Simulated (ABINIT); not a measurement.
An input for ABINIT 10.8.3 (Mg2Si (Fm-3m)):

```
acell 3*1.0 Angstrom
rprim 
  -0.000000000000 3.175000000000 3.175000000000
  3.175000000000 -0.000000000000 3.175000000000
  3.175000000000 3.175000000000 -0.000000000000
ntypat 2
znucl 12 14
natom 3
typat 1 1 2
xred 
  0.250000000000 0.250000000000 0.250000000000
  0.750000000000 0.750000000000 0.750000000000
  0.000000000000 0.000000000000 0.000000000000
pp_dirpath "pseudos"
pseudos "Mg.upf, Si.upf"
ecut 38
ngkpt 4 4 4
nshiftk 1
shiftk 0 0 0
kptopt 1
chksymbreak 0
istwfk *1
occopt 1
irdwfk 1
optdriver 4
nband 203
gwcalctyp 28
ecutsigx 38
symsigma 0
nkptgw 8
kptgw 
  0.0000000000 0.0000000000 0.0000000000
  0.2500000000 0.0000000000 0.0000000000
  0.5000000000 0.0000000000 0.0000000000
  0.2500000000 0.2500000000 0.0000000000
  0.5000000000 0.2500000000 0.0000000000
  -0.2500000000 0.2500000000 0.0000000000
  0.5000000000 0.5000000000 0.0000000000
  -0.2500000000 0.5000000000 0.2500000000
bdgw 
  9 18
  9 18
  9 18
  9 18
  9 18
  9 18
  9 18
  9 18
ecuteps 8.3
irdscr 1
ppmodel 1
irdqps 1
rhoqpmix 0.3
indata_prefix "in"
outdata_prefix "out"
tmpdata_prefix "tmp"
```

```sh
OMP_NUM_THREADS=1 mpirun -n 4 abinit run.abi > log
```

Q: Estimate wall time and host memory on 4 MPI ranks of Arm Neoverse V2, shared host.

It took 17 min; on shared hardware allow 8.4 min to 34 min. Peak host memory was 2.5 GiB.

[Paths, hosts, dates, memory and timing lines, banners, echoed tables and standing remarks are left out of the program output.]

[Logs are printed without paths, hosts, clocks, repeated set-up lines and the standing remarks that a program may print on its own settings, such as how far it seeks lower states.]

[Runs of the session that timed out or met a known fault of the program may be left out.]

[Hosts, paths, dates, database ids (printed as entryN), source tags and the programs' standing remarks are cut or masked in the printed files.]

[G0W0 gaps are taken among the corrected bands and points alone; a level outside them can change the order at an edge.]

[Where the unnamed code stands beside ABINIT at settings called matched, ABINIT's density can come from a denser mesh and the files from another edition; pairs whose starting gaps differed by over 0.03 eV were left out, so agreement reads better than it is.]
